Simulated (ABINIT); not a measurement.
## Beyond one shot: SnS (Pnma)

Aim: iterate the self-energy on SnS (Pnma) and follow the gap from cycle to cycle.

Calculated with ABINIT 10.8.3; PBE and many-body steps on it, plane waves.

**What was measured.**

- Gap 1.16 eV: fundamental indirect gap E0 (VBM on Gamma-X to CBM on Gamma-Y); x-polarised optical absorption, Tauc plot; 20 K; bulk crystal (exfoliated Bridgman single crystal, intrinsic p-type) (“Linear dichroism of the optical properties of SnS and SnSe van der Waals crystals”, 2024, arxiv:2409.17412).

- Gap 1.28 eV: direct optical gap for light polarized along zigzag (x), Gamma-X valley, Tauc plot; polarized reflection/transmission, direct Tauc plot; 300 K; bulk crystal (“Accessing valley degree of freedom in bulk Tin(II) sulfide at room temperature”, 2018, pmc:5899090).

- Gap 1.09 eV: fundamental indirect gap at room temperature; optical absorption; 300 K; bulk crystal (exfoliated Bridgman single crystal) (“Linear dichroism of the optical properties of SnS and SnSe van der Waals crystals”, 2024, arxiv:2409.17412).

- Gap 1.07 eV: experimental band gap of bulk SnS, quoted; ceramic (bulk SnS from earlier work) (quoted in “Enhanced Thermoelectric Performance of Tin(II) Sulfide Thin Films Prepared by Aerosol Assisted Chemical Vapor Deposition”, 2023, pmc:10131136).

- Gap 1.3 eV: optical gap for polarisation along zigzag (a) direction, approximate; spectroscopic ellipsometry; 300 K; bulk crystal (single crystal, temperature-gradient growth) (“Anisotropic Behavior of Excitons in Single Crystal alpha-SnS”, 2020, arxiv:2007.03449).

This is a selection; 5 further reports are not listed.

Most raw output is cut from this account.

### Step 1. Set-up

It takes space group Pnma (No. 62, orthorhombic). Conventional cell: a = 11.200 Å, b = 3.987 Å, c = 4.334 Å, α = 90.00°, β = 90.00°, γ = 90.00°. Sn has 3 S at 2.63 to 2.67 Å nearest. Nearest to S lie 3 Sn at 2.63 to 2.67 Å. Farther neighbours and most contacts between anions are not listed.

The cell and positions come from the Crystallography Open Database and are kept as given unless a step says otherwise.

### Step 2. Empty states on the mesh, 1×4×4 mesh, 176 bands

This step: ABINIT 10.8.3; DFT, PBE, plane waves, norm-conserving pseudopotentials.

The sums over transitions need many empty states on a uniform mesh; this step solves for them.

run.abi

```
acell 3*1.0 Angstrom
rprim 
  11.200000000000 0.000000000000 0.000000000000
  0.000000000000 3.987000000000 0.000000000000
  0.000000000000 0.000000000000 4.334000000000
ntypat 2
znucl 50 16
natom 8
typat 1 1 1 1 2 2 2 2
xred 
  0.119400000000 0.250000000000 0.119800000000
  0.380600000000 0.750000000000 0.619800000000
  0.619400000000 0.250000000000 0.380200000000
  0.880600000000 0.750000000000 0.880200000000
  0.850800000000 0.250000000000 0.479300000000
  0.649200000000 0.750000000000 0.979300000000
  0.350800000000 0.250000000000 0.020700000000
  0.149200000000 0.750000000000 0.520700000000
pp_dirpath "pseudos"
pseudos "Sn.upf, S.upf"
ecut 38
ngkpt 1 4 4
nshiftk 1
shiftk 0 0 0
kptopt 1
chksymbreak 0
iscf -2
irdden 1
istwfk *1
nband 176
nbdbuf 16
tolwfr 1e-09
nstep 60
prtvol 0
indata_prefix "in"
outdata_prefix "out"
tmpdata_prefix "tmp"
```

The run is started by

```console
OMP_NUM_THREADS=1 mpirun -n 8 abinit run.abi > log
```

Elapsed: 7.4 min, on 8 MPI ranks of Intel Xeon Platinum 8375C at 2.90GHz (Ice Lake), shared host; peak memory 1.1 GiB.

Numbers from this step:

| Quantity | Value |
| --- | --- |
| gap | 1.028 eV |
| k of the valence top | 0, 0, 0.5 |
| k of the conduction bottom | 0, 0, 0 |
| least direct gap | 1.417 eV |
| k points computed | 9 |
| lowest point of the top converged band, above the valence top | 30.99 eV |

On this mesh the gap is 1.028 eV.

The density comes from a self-consistent run that is not shown.

### Step 3. Screening, 1×4×4 mesh, 160 bands, screening to 89.8 eV

The RPA dielectric matrix is built and inverted for each q.

This step: RPA screening on PBE, plane waves, norm-conserving pseudopotentials.

run.abi: that of step 2 with these lines changed.

```diff
@@ -26,10 +26,11 @@
 chksymbreak 0
-iscf -2
-irdden 1
 istwfk *1
-nband 176
-nbdbuf 16
-tolwfr 1e-09
-nstep 60
-prtvol 0
+occopt 1
+irdwfk 1
+optdriver 3
+nband 160
+ecuteps 3.3
+inclvkb 2
+awtr 1
+symchi 1
 indata_prefix "in"
```

Elapsed: 8.6 min, on 8 MPI ranks; peak memory 8.2 GiB; 68 min of CPU time.

This step gave:

| Property | Result |
| --- | --- |
| ε∞ with local fields, on this mesh, along the program's q direction | 13.13 |
| the same without local fields | 15.00 |
| plasma frequency | 28.25 eV |
| plane waves in the screening matrix | 377 |

Local fields lower ε∞ by 12 %. On a Γ-centred mesh this coarse the value itself is usually too large, while a short band sum pulls it down.

### Step 4. G0W0

The self-energy is evaluated for the states that the input lists, and the levels follow from it, in one-shot runs by the linearised quasiparticle equation.

This step: G0W0 on PBE, plane waves, norm-conserving pseudopotentials.

run.abi: that of step 3 with these lines changed.

```diff
@@ -29,8 +29,19 @@
 irdwfk 1
-optdriver 3
+optdriver 4
 nband 160
+gwcalctyp 0
+ecutsigx 38
+symsigma 1
+nkptgw 3
+kptgw 
+  0.0000000000 0.0000000000 0.5000000000
+  0.0000000000 0.0000000000 0.0000000000
+  0.0000000000 0.2500000000 0.0000000000
+bdgw 
+  55 58
+  55 58
+  55 58
 ecuteps 3.3
-inclvkb 2
-awtr 1
-symchi 1
+irdscr 1
+ppmodel 1
 indata_prefix "in"
```

The job ended after 59 s (8 MPI ranks; peak memory 5.4 GiB; 7.7 min of CPU time).

Numbers from this step:

* G0W0 gap on the points computed: 1.297 eV
* starting gap on the mesh: 1.028 eV
* k of the valence top: 0, 0, 0.5
* k of the conduction bottom: 0, 0, 0
* Z at the valence top: 0.787
* Z at the conduction bottom: 0.799
* least direct G0W0 gap on the computed points: 1.658 eV

The gap on the mesh goes from 1.03 eV to 1.30 eV, a correction of +0.27 eV.

### Step 5. evGW0, cycle 1

This step: evGW0 on PBE, plane waves, norm-conserving pseudopotentials.

run.abi: that of step 4 with these lines changed.

```diff
@@ -31,14 +31,26 @@
 nband 160
-gwcalctyp 0
+gwcalctyp 10
 ecutsigx 38
 symsigma 1
-nkptgw 3
+nkptgw 9
 kptgw 
-  0.0000000000 0.0000000000 0.5000000000
   0.0000000000 0.0000000000 0.0000000000
   0.0000000000 0.2500000000 0.0000000000
+  0.0000000000 0.5000000000 0.0000000000
+  0.0000000000 0.0000000000 0.2500000000
+  0.0000000000 0.2500000000 0.2500000000
+  0.0000000000 0.5000000000 0.2500000000
+  0.0000000000 0.0000000000 0.5000000000
+  0.0000000000 0.2500000000 0.5000000000
+  0.0000000000 0.5000000000 0.5000000000
 bdgw 
-  55 58
-  55 58
-  55 58
+  41 64
+  41 64
+  41 64
+  41 64
+  41 64
+  41 64
+  41 64
+  41 64
+  41 64
 ecuteps 3.3
```

The job ended after 11 min (8 MPI ranks; peak memory 14 GiB).

This step gave:

```
quasiparticle gap on the mesh                         : 1.359 eV
gap of the density functional on the mesh             : 1.028 eV
k of the valence top                                  : 0, 0, 0.5
k of the conduction bottom                            : 0, 0, 0
Z at the valence top                                  : 0.787
Z at the conduction bottom                            : 0.799
least direct quasiparticle gap on the computed points : 1.714 eV
```

Against G0W0 in ABINIT (1×4×4 mesh, 160 bands, screening to 89.8 eV, Godby-Needs plasmon pole), the gap moves by +0.062 eV. This first cycle still uses the starting levels; it takes the full correction, at all points of the mesh, and its linearised value is 1.297 eV.

### Step 6. evGW0, cycle 2

The corrected levels of the last cycle go back in.

run.abi: that of step 5 with these lines changed.

```diff
@@ -58,2 +58,3 @@
 ppmodel 1
+irdqps 1
 indata_prefix "in"
```

The job ended after 12 min (8 MPI ranks; peak memory 14 GiB).

This step gave:

```yaml
quasiparticle_gap_on_the_mesh: 1.33 eV
gap_of_the_density_functional_on_the_mesh: 1.028 eV
k_of_the_valence_top: 0, 0, 0.5
k_of_the_conduction_bottom: 0, 0, 0
least_direct_quasiparticle_gap_on_the_computed_points: 1.691 eV
```

Against the cycle before, the gap moves by −0.029 eV.

### Step 7. The runs together

Times are wall times on 8 MPI ranks of Intel Xeon Platinum 8375C at 2.90GHz (Ice Lake), shared host, good to a factor of about two. A run's time includes the screening step that it read.

| run | mesh | bands | screening cutoff (eV) | DFT gap (eV) | gap on the mesh (eV) | direct (eV) | ε∞ used | time |
| --- | --- | --- | --- | --- | --- | --- | --- | --- |
| G0W0 | 1×4×4 | 160 | 89.8 | 1.028 | 1.297 | 1.658 | 13.13 | 9.6 min |
| evGW0, cycle 1 | 1×4×4 | 160 | 89.8 | 1.028 | 1.359 | 1.714 | 13.13 | 20 min |
| evGW0, cycle 2 | 1×4×4 | 160 | 89.8 | 1.028 | 1.330 | 1.691 | 13.13 | 21 min |

### Step 8. Outcome

| Property | Result |
| --- | --- |
| G0W0 | 1.297 eV |
| evGW0, cycle 1 | 1.359 eV |
| evGW0, cycle 2 | 1.330 eV |
| known limits | not at the basis limit; no spin-orbit coupling; coarse k mesh |

What this shows: Only the bands that the input lists are updated; the others, empty or deep, keep the functional's energies or take a rigid shift. evGW0 ends at 1.33 eV, +0.03 eV from G0W0, after 2 cycles that took 23 min beside the first screening; the last moved the gap by 0.029 eV, so the loop had not settled. The first cycle of evGW0 takes the full correction, without the factor Z, so it overshoots the one-shot value. Against experiment, by evGW0, cycle 2: the gap of 1.33 eV lies +0.17 eV from the measured 1.16 eV (indirect, 20 K, 2024); the direct gap of 1.69 eV lies +0.41 eV from the measured 1.28 eV (direct, 300 K, 2018); the gap of 1.33 eV lies +0.24 eV from the measured 1.09 eV (indirect, 300 K, 2024); the gap of 1.33 eV lies +0.26 eV from the measured 1.07 eV (kind not stated, quoted 2023); the direct gap of 1.69 eV lies +0.39 eV from the measured 1.3 eV (direct, 300 K, 2020). An exciton line or allowed optical edge lies below the quasiparticle gap by the binding energy; a forbidden edge can push the onset above it. These are gaps on the mesh, at modest bands and cutoff. The calculation has static nuclei and no excitons; a measured gap holds zero-point and thermal motion, which mostly lowers it. Bands and cutoff are finite, so the gap is not at the basis limit. The miss can reach some tenths of an eV and take either sign; the mesh is an error of its own. A denser mesh or path gives a starting gap of 0.84 eV: the GW mesh misses a band edge, so its gaps are not the fundamental one. The 1×4×4 mesh is coarse for this cell, which bears on the long-range parts of exchange and screening. The many-body steps are scalar-relativistic: spin-orbit coupling is not in them.

[Paths, hosts, dates, memory and timing lines, banners, echoed tables and standing remarks are left out of the program output.]

[Logs are printed without paths, hosts, clocks, repeated set-up lines and the standing remarks that a program may print on its own settings, such as how far it seeks lower states.]

[Runs of the session that timed out or met a known fault of the program may be left out.]

[Hosts, paths, dates, database ids (printed as entryN), source tags and the programs' standing remarks are cut or masked in the printed files.]

[G0W0 gaps are taken among the corrected bands and points alone; a level outside them can change the order at an edge.]

[Where the unnamed code stands beside ABINIT at settings called matched, ABINIT's density can come from a denser mesh and the files from another edition; pairs whose starting gaps differed by over 0.03 eV were left out, so agreement reads better than it is.]
